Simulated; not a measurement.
## Li3BrO (Pm-3m): heat capacity C_V against temperature, fitted and tested on a withheld row

System: Li3BrO (Pm-3m), 3 Li, 1 Br and 1 O in the cell. Cell as run: a = 3.936, b = 3.936, c = 3.936 Å, angles 90.0, 90.0, 90.0°, 5 atoms. From the study “Li3BrO (Pm-3m): phonons and vibrational spectra”.

Method: DFT PBEsol, scalar-relativistic, plane waves, PAW; PAW set soft_1. Settings shared by all rows: cutoff 420 eV, 8×8×8 k-mesh, 4×4×4 q-mesh, fixed occupations, PAW set soft 1. Without the field, the optical modes at Γ span 164 to 470 cm⁻¹. With the macroscopic field of the longitudinal modes the top of the zone-centre spectrum lies at 580 cm⁻¹, against 470 cm⁻¹ without it. These are harmonic frequencies at zero temperature: anharmonic shifts, linewidths and thermal expansion are left out.

Harmonic thermodynamic functions per atom, from the density of states. Interpolated from a 4×4×4 q mesh.

The table, with one value held back:

```tsv
temperature (K)	heat capacity C_V (J/mol-atom/K)
0	0.00
50	3.36
100	9.06
200	17.18
300	20.76
400	22.40
500	23.26
600	23.75
700	24.05
800	24.26
900	24.40
1000	?
```

**Question.** What heat capacity C_V should the row at temperature = 1000 K hold? Fit a suitable law to the other rows.

**Law.** At high temperature the harmonic heat capacity approaches 3R as C_V = 3R (1 − Θ²/20T² + b/T⁴), a parabola in 1/T², with Θ the second-moment Debye temperature. Only rows above 0.85 × 3R are used. In symbols, C_V = c0 + c1 w + c2 w², w = 10⁴/T², with heat capacity C_V in J/mol-atom/K.

**Fit.** Least squares on 6 rows gives c0 = 24.9388, c1 = -44.556 and c2 = 63.136.

```tsv
temperature (K)	w	computed	fit	computed − fit
400	0.0625	22.40	22.401	-0.001
500	0.04	23.26	23.258	0.002
600	0.027778	23.75	23.750	0.000
700	0.020408	24.05	24.056	-0.006
800	0.015625	24.26	24.258	0.002
900	0.012346	24.40	24.398	0.002
```

The intercept, 24.94, stands against 3R = 24.94 J/(mol K). From the linear term, Θ = √(−20 × 10⁴ c1 / c0) = 598 K.

**Prediction.** At temperature = 1000 K, w = 0.01, so the law predicts 24.500 J/mol-atom/K. The computed value is 24.50 J/mol-atom/K, within one unit of its last digit of the prediction. The row lies beyond the fitted rows, so this is an extrapolation. The miss is of the size of the rounding of the printed values.

Cost of the run (DFPT phonons, PBEsol, Li3BrO, 5 atoms, k-mesh 8×8×8, cutoff 420 eV, q-mesh 4×4×4): 5.7 min of wall time on 4 threads of Arm Neoverse V1, shared host.

[Logs are printed without paths, hosts, clocks, repeated set-up lines and the standing remarks that a program may print on its own settings, such as how far it seeks lower states.]

[Hosts, paths, dates, database ids (printed as entryN), source tags and the programs' standing remarks are cut or masked in the printed files.]
